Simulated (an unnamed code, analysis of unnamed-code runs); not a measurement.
# Charge state 0 of V_F in ScOF (P2_1/c), part 2 of 2

Wanted: the geometry of V_F at charge 0 in ScOF (P2_1/c), and the states that it brings. We take a cell of 48 host atoms with 1 F taken out.

unnamed code; plane-wave PAW DFT, PBEsol; relaxation and single points of a defect supercell.

So far: Set-up; Geometry, PBEsol.

### Step 3. Single point

Level of this step: plane-wave PAW DFT, PBEsol; single point of a neutral defect supercell on the structure relaxed with PBEsol (unnamed code).

This run also reports how far each state near the gap is spread, and the spin density at the nuclei.

The input, q0_M1.point/input.yaml:

```yaml
crystal:
  checkpoint: "../q0_M1.relax_smeared.run"
  host: checkpoint
basis:
  ecutwfc: 700
  xc_grid: 2
hamiltonian:
  xc: pbesol
kpoints:
  mp_grid: { grid: [1, 1, 1] }
magnetization:
  spin_polarized: true
  initial_magnetization: 1
  spin_locking: { lock_magnetization: hard }
scf:
  occupations: { method: fermi_dirac, width: 0.01 }
  max_iter: 100
output:
  forces: true
  eigenvalues: true
  charged_corrections:
    epsilon: [[3.33, 0.0, -0.09], [0.0, 4.06, 0.0], [-0.09, 0.0, 3.96]]
    static_epsilon: [[9.23, 0.0, -0.78], [0.0, 15.47, 0.0], [-0.78, 0.0, 14.34]]
    defect_position: [0.493161, 0.800897, 0.634998]
  eigenstates: { localisation: true }
  populations: true
  efg: {}
  band_densities: [{ bands: [v1, v1] }, { bands: [c1, c1] }]
  write_density: true
  write_potential: true
  volumetric_format: npy
checkpoint:
  read: "../q0_M1.relax_smeared.run"
  write: "../q0_M1.point.run"
  compress: false
  write_wavefunctions: false
  write_every: 100000
```

The run is started by

```sh
dft run input.yaml --threads 4 --pin off --max-ram 7536MiB --backend cpu --events-out ev --progress --plain --runs-dir out
```

Numbers of over 12 decimals in the logs are rounded to 6 here.

Output:

```text
[...]
crystal.checkpoint: the structure is that of <dir>, a `relax` run, at its step 6: its result, under pbesol at a charge of 0 e; 47 atoms read, 0 with a starting moment; crystal.structure_sha256 for this input is
[...]
Crystal: 47 atoms, lattice volume = 542.398 Å³
Basis set: ecut = 700 eV, 22833 PW (Γ), exchange–correlation on 180×150×180 points (8 copies of the dense FFT grid, shifted against one another)
Bands: 236, of which v1, the nominal top of the filled ones, is band 189 counted from 1 (188 counted from 0)
Symmetry: 1 space group operations
[...]
k-points: 1
[...]
Starting moments: Σ|m| = 1 μB on 47 of 47 sites; this step starts from the density that it was given
[...]
SCF iter   1: F=—  HF=-54856.443258 eV  |F-HF|=—  |Δ(HF+E_count)|=         —  Δρ=9.06e-7 (↑9.06e-7 ↓7.54e-7)  dr2=2.06e-8  dr2_m=3.25e-10  M=1.000 μB ∫|m|=1.036 μB  β_m=0.30  ethr=1.73e-11  ⟨swp⟩=7.0  Hψ=1228  notcnv=0
[...]
SCF iter   2: F=-54856.443258 eV  HF=-54856.443258 eV  |F-HF|=2.01e-9  |Δ(HF+E_count)|=   1.59e-9  Δρ=5.63e-7 (↑5.63e-7 ↓4.96e-7)  dr2=7.83e-9  dr2_m=1.21e-10  M=1.000 μB ∫|m|=1.036 μB  ethr=5.46e-12  ⟨swp⟩=8.5  Hψ=2115  notcnv=0
SCF 1 converged in 2 iterations: F = -54856.443258 eV  dr2 = 7.83e-9
[...]
SCF converged after 2 iterations
Magnetization: 1.0000 μB (189.0000 up, 188.0000 down)
Absolute magnetization: 1.0379 μB (∫|ρ↑−ρ↓|, with the PAW one-centre terms)
[...]
Per-site moments (μB) at R_I (Å): [(0.066801, 0.848984), (0.00226436, 0.847964), (0.000803547, 0.849829), [... 44 left out ...]
Free energy (F): -54856.443258 eV
[...]
Internal energy: -54856.443258 eV  (E = F + TS)
E sigma→0 (E₀):  -54856.443258 eV
Fermi energy:    11.250915 (↑ 11.352619, ↓ 9.524289) eV
[...]
--- Forces (eV/Å), atoms counted from 1 ---
  atom   1  Sc     0.00071174    -0.00092974     0.00026810
  atom   2  Sc    -0.00016469     0.00029509    -0.00143929
  [... 8 atoms left out ...]
  atom  11  Sc    -0.00084238     0.00036862    -0.00065601
  [... 2 atoms left out ...]
  atom  14  Sc     0.00146509    -0.00017748    -0.00031674
  [... 6 atoms left out ...]
  atom  21  O      0.00113896    -0.00004045     0.00052395
  [... 5 atoms left out ...]
  atom  27  O      0.00000673     0.00085883     0.00050112
  [... 9 atoms left out ...]
  atom  37  F      0.00023113    -0.00011361     0.00010711
  [... 1 atom left out ...]
  atom  39  F      0.00051207    -0.00015256     0.00048453
  [... 3 atoms left out ...]
  atom  43  F     -0.00035822    -0.00019295     0.00027056
  [... 1 atom left out ...]
  atom  45  F      0.00010119     0.00009683     0.00049818
  atom  46  F     -0.00008872     0.00009445    -0.00039955
  [... 1 atom left out ...]
  max |Σ_I F_I| component: 1.01e-5 eV/Å
--- PAW observables at the nuclei: V_zz in 10²¹ V/m², potentials from the cell's mean, atoms counted from 1 ---
  atom   1  Sc V_zz =    -2.661849   η = 0.7510   by run symmetry: allowed
            electrostatic potential = -2368.961533 V   contact ρ = 48427.399322 e/Å³   contact ρ_s (e/Å³): all electrons +0.322960, valence +0.427839
  [... 18 lines on atoms farther from the defect left out ...]
  atom  11  Sc V_zz =    +3.487502   η = 0.3099   by run symmetry: allowed
[...]
atom  14  Sc V_zz =    +3.522773   η = 0.4016   by run symmetry: allowed
[...]
atom  21  O  V_zz =    -0.952665   η = 0.5594   by run symmetry: allowed
[...]
atom  27  O  V_zz =    +0.725522   η = 0.1196   by run symmetry: allowed
[...]
atom  37  F  V_zz =    +3.718884   η = 0.9889   by run symmetry: allowed
[...]
atom  39  F  V_zz =    -3.744875   η = 0.9227   by run symmetry: allowed
[...]
atom  43  F  V_zz =    -4.320986   η = 0.7442   by run symmetry: allowed
[...]
atom  45  F  V_zz =    -3.958908   η = 0.7946   by run symmetry: allowed
[...]
atom  46  F  V_zz =    -3.666477   η = 0.8906   by run symmetry: allowed
[...]
--- Band table (eV) ---
[...]
--- Löwdin populations: 47 sites ---
  site symbol       q [e]    m [muB]
     0     Sc      9.8917     0.2195
     1     Sc      9.7855     0.0046
  [... 8 atoms left out ...]
    10     Sc      9.9222     0.3039
  [... 2 atoms left out ...]
    13     Sc      9.9056     0.2480
  [... 6 atoms left out ...]
    20      O      6.6732     0.0005
  [... 5 atoms left out ...]
    26      O      6.6734    -0.0003
  [... 9 atoms left out ...]
    36      F      7.4785     0.0052
  [... 1 atom left out ...]
    38      F      7.4777     0.0026
  [... 3 atoms left out ...]
    42      F      7.4701     0.0033
  [... 1 atom left out ...]
    44      F      7.4770     0.0044
    45      F      7.4760     0.0062
  [... 1 atom left out ...]
  spilling = 0.003005 (of n_electrons = 377.000000)
--- Band densities, each state counted as filled ---
  window                                       electrons  max residual (eV)  cut levels
  bands: [v1, v1]                    1.000000 + 1.000000             1.0e-4           0
  bands: [c1, c1]                    1.000000 + 1.000000             3.7e-5           0
```

Run time: 11 s. Hardware: 4 threads of Intel Xeon 6975P-C (Granite Rapids), shared host; peak memory 2 GiB.

From eigenstates.tsv, first k-point; energies on the run's zero. The participation number counts the atoms that a state is spread over, of 47; bands count from 0.

```tsv
spin	band	energy (eV)	occupation	participation	largest share on	share
down	182	7.130	1.00	18.4	O29	0.09
down	183	7.133	1.00	21.0	O25	0.07
down	184	7.207	1.00	15.5	O27	0.10
down	185	7.222	1.00	15.1	O21	0.11
down	186	7.284	1.00	16.0	O32	0.09
down	187	7.293	1.00	16.2	O23	0.10
down	188	11.752	0.00	11.0	Sc11	0.18
down	189	11.989	0.00	20.7	Sc8	0.09
down	190	12.022	0.00	23.2	Sc13	0.08
down	191	12.058	0.00	22.3	Sc2	0.08
down	192	12.244	0.00	24.1	Sc7	0.08
up	183	7.129	1.00	20.4	O25	0.08
up	184	7.203	1.00	15.4	O27	0.09
up	185	7.219	1.00	14.9	O21	0.11
up	186	7.281	1.00	15.8	O32	0.09
up	187	7.291	1.00	15.9	O23	0.10
up	188	10.750	1.00	7.7	Sc11	0.24
up	189	11.956	0.00	22.8	Sc12	0.07
up	190	11.978	0.00	23.9	Sc14	0.08
up	191	12.036	0.00	22.0	Sc11	0.08
up	192	12.197	0.00	22.7	Sc11	0.09
up	193	12.251	0.00	17.1	Sc14	0.12
```

Under PBEsol at the zone centre alone, the highest filled state is spin up, spread over 8 of 47 atoms, and the lowest empty one, 1.00 eV above it, is spin down, spread over 11 of 47 atoms.

Löwdin populations of the atoms near the centre, and their excess over far atoms of the same element, which can also hold differences between inequivalent host sites (the log counts sites from 0):

```tsv
atom	distance from the centre (Å)	electrons	excess
Sc11	2.14	9.922	0.136
Sc14	2.22	9.906	0.119
Sc1	2.28	9.892	0.105
O21	2.46	6.673	0.002
F43	2.51	7.470	-0.008
F46	2.68	7.476	-0.002
F39	2.73	7.478	0.000
F45	2.73	7.477	-0.001
```

The largest moments in the atoms' spheres: Sc11 0.09, Sc14 0.07, Sc1 0.07, F46 0.01, F37 0.01, F43 0.01 μB.

Contact couplings A = (2/3) μ0 ge μB gN μN ρs / (2S h), for each element's most abundant magnetic isotope:

```tsv
atom	isotope	distance from the centre (Å)	contact spin density (e/Å³)	A (MHz)
Sc11	45Sc	2.14	0.818	131.8
F46	19F	2.68	0.178	111.0
F45	19F	2.73	0.166	103.4
Sc14	45Sc	2.22	0.526	84.8
F39	19F	2.73	0.131	81.7
F43	19F	2.51	0.120	74.6
F37	19F	2.77	0.112	69.5
Sc1	45Sc	2.28	0.323	52.0
F33	19F	5.12	0.0797	49.7
Sc5	45Sc	4.09	0.136	22.0
```

Spin density in the ab plane at fractional z = 0.635, through the centre, with atoms of Sc and O and F within 0.45 Å of it.

Ten even steps from '0' (-0.001 e/Å³) to '9' (0.069 e/Å³), each cell a mean:
```
000000000000122211000000000
000000000011344432100000000
000000000123566542100000000
000000000135788643100000000
000000001246899642100000000
000000001247998532100000000
000000001247997421000000000
000000000247975210000000000
000000000147852100000000000
000000000025520000000000000
000000000013100000000000000
000000000255200000000000000
000000000121000000000000000
000000000000000000000000000
000000000000000000000000000
000000000000000000000000000
000000000010000000000000000
000000000000000000000000000
000000000000000000000000000
000000000000000000000000000
000000000000000000000000000
000000000000000000000000000
000000000000000000000000000
000000000000001100000000000
```
Columns run along a (9.5 Å), rows up along b (8.4 Å). Atoms in or near the plane, at fractional coordinates: Sc at (0.38, 0.49), Sc at (0.88, 0.99), Sc at (0.09, 0.76), Sc at (0.59, 0.26), O at (0.38, 0.27), O at (0.88, 0.78), O at (0.13, 0.03), O at (0.63, 0.53), F at (0.99, 0.30).

Electrostatic potential energy in the ab plane at fractional z = 0.635, through the centre, with atoms of Sc and O and F within 0.45 Å of it. With pseudopotentials it is smooth inside the atoms' cores, unlike the true potential.

Ten even steps from '_' (-44 eV) to '@' (14 eV), each cell a mean:
```
%%##----**@@@@@@@@@@@@@@@@@@@@@@@@@@@@@@@@%%**--::==**
@@@@####%%@@@@@@@@@@@@@@@@@@@@@@@@@@@@@@@@%%##****##%%
@@%%%%####%%@@@@@@@@@@@@@@@@@@@@@@@@@@@@@@@@%%%%%%%%@@
%%**====++##%%@@@@@@@@@@@@@@@@@@@@@@@@@@@@@@%%**++##@@
**--____--**%%@@@@@@@@@@@@@@@@@@@@@@@@@@@@@@++....==%%
==______--##@@@@@@@@@@@@@@@@@@@@@@@@@@@@@@%%--__..**%%
==____..++%%@@@@@@@@@@@@@@@@@@@@@@@@@@@@@@%%==--++%%##
++----++##@@@@@@@@@@@@@@@@@@@@@@@@@@@@@@@@@@%%%%@@@@%%
######%%%%##**@@@@@@%%####%%@@@@@@@@@@@@@@@@@@@@@@@@%%
@@@@@@@@%%++++%%@@##**====**%%@@##++**@@@@@@@@@@@@@@@@
@@@@@@@@%%**%%@@%%++::__::**%%**::..--%%@@@@@@@@@@@@@@
@@@@@@@@@@@@@@@@##==____::**%%==..__==@@@@@@@@@@@@@@@@
@@@@@@@@@@@@@@%%##==::::++##%%++--==%%@@@@@@@@@@@@@@@@
@@@@@@@@@@@@@@@@%%**++**##@@@@%%##%%@@@@@@@@@@@@@@@@@@
##%%@@@@@@@@@@@@%%%%%%%%@@@@@@%%####%%%%@@@@@@@@@@@@%%
::==@@@@@@@@@@@@@@##++**%%@@##++====**%%@@@@@@@@@@##--
..==@@@@@@@@@@@@%%--..--##%%++..__..++%%@@@@@@@@@@==..
--##@@@@@@@@@@@@**..__--####::______++%%@@@@@@@@@@==::
%%@@@@@@@@@@@@@@**----**%%**..____--##@@@@@@@@@@@@##**
@@@@@@@@@@@@@@@@%%%%%%@@%%##==--==**%%@@@@@@@@@@@@%%%%
%%@@@@@@@@@@@@@@@@@@@@@@@@%%######%%%%**%%@@@@%%######
##@@%%**++%%@@@@@@@@@@@@@@@@@@@@@@@@**++##@@%%**====++
##%%==..::**@@@@@@@@@@@@@@@@@@@@@@@@****%%%%##==..__==
####::__::##@@@@@@@@@@@@@@@@@@@@@@@@@@@@@@%%**::____==
```
Columns run along a (9.5 Å; values clipped at the 3rd and 97th percentile), rows up along b (8.4 Å). Atoms in or near the plane, at fractional coordinates: Sc at (0.38, 0.49), Sc at (0.88, 0.99), Sc at (0.09, 0.76), Sc at (0.59, 0.26), O at (0.38, 0.27), O at (0.88, 0.78), O at (0.13, 0.03), O at (0.63, 0.53), F at (0.99, 0.30).

Valence density in the ab plane at fractional z = 0.635, through the centre, with atoms of Sc and O and F within 0.45 Å of it. It is the smooth field of the valence electrons, not physical close to the nuclei.

Ten steps, logarithmic in the rise over the least value, from '0' (0 e/Å³) to '9' (10 e/Å³), each cell a mean:
```
357763100000000001110146764
245532100000000000000134532
223431000000000000000124432
246652100000000000000246653
478873100000000000001368864
689873100000000000002479864
688852211000000000012477643
566533331001110011112344322
233235542112321123322222111
111256642246642356542110001
001246532578753588742100000
000233322688744788741000000
000111113677534677521000000
221000002454323454310000001
553100001344322333210000024
974100013566423566410000258
973100024787535888520001479
852000136897547998510001479
421000136775347887311101356
210111124543236764333211233
112333222221123323555311233
324665311100011124665323565
347886310000000024664236886
358985210000000013432247886
```
Columns run along a (9.5 Å), rows up along b (8.4 Å). Atoms in or near the plane, at fractional coordinates: Sc at (0.38, 0.49), Sc at (0.88, 0.99), Sc at (0.09, 0.76), Sc at (0.59, 0.26), O at (0.38, 0.27), O at (0.88, 0.78), O at (0.13, 0.03), O at (0.63, 0.53), F at (0.99, 0.30).

From the caveats of place-levels on the PBEsol run of this state at the zone centre alone, each cut to its opening words:

- charge 0 (1 μB): its only k-point is the zone centre, where a defect's energies can be off by tenths of an eV or more
- charge 0 (1 μB): its displacements don't fall off away from the defect: farther atoms stand 0.014 Å off the host's places
- charge 0 (1 μB): flagged: stability check not made

### Step 4. Results

```json
{"charge": "0", "total moment": "1.00 μB, locked in the input", "energy gained in the first finished relaxation of this state as set up": "1.82 eV, from the randomly displaced start", "largest displacement from the ideal sites": "0.09 Å", "atoms nearest to the centre": "Sc 2.14, Sc 2.22, Sc 2.28, O 2.46, F 2.51, F 2.68, F 2.73, F 2.73 Å", "highest filled state at the first k-point": "spin up, spread over 8 of 47 atoms", "lowest empty state at the first k-point": "1.00 eV above it, spin down, spread over 11 of 47 atoms", "largest contact hyperfine coupling": "132 MHz (45Sc, Sc11)"}
```

What this shows: At charge 0 the cell relaxes by 1.82 eV from its start (a figure that depends in part on that start) in its first finished relaxation; after the last one (PBEsol) atoms stand up to 0.09 Å from the ideal sites; at the first k-point the highest filled state is spread over 8 of 47 atoms and the lowest empty one lies 1.00 eV above it. place-levels (PBEsol) holds charge 0 at 1 μB. The energy fell by 1.816 eV from the randomly displaced start; against the sites as typed, O21 ends farthest off, by 0.09 Å, once the mean shift is taken out. What this leaves open: sampling at the zone centre alone can move energies of charged and open-shell states by tenths of an eV or more in cells of this size; the images are only 8.4 Å apart; PBEsol makes the gap too small and tends to spread out bound carriers.

[Logs are printed without paths, hosts, clocks, repeated set-up lines and the standing remarks that a program may print on its own settings, such as how far it seeks lower states.]

[Hosts, paths, dates, database ids (printed as entryN), source tags and the programs' standing remarks are cut or masked in the printed files.]

[A defect's name tells the site on which it was built; relaxed atoms can leave that site.]

[For some hosts the program warned that the k-mesh of the response run may be too coarse for force constants and the static dielectric constant; such warnings are not shown here.]
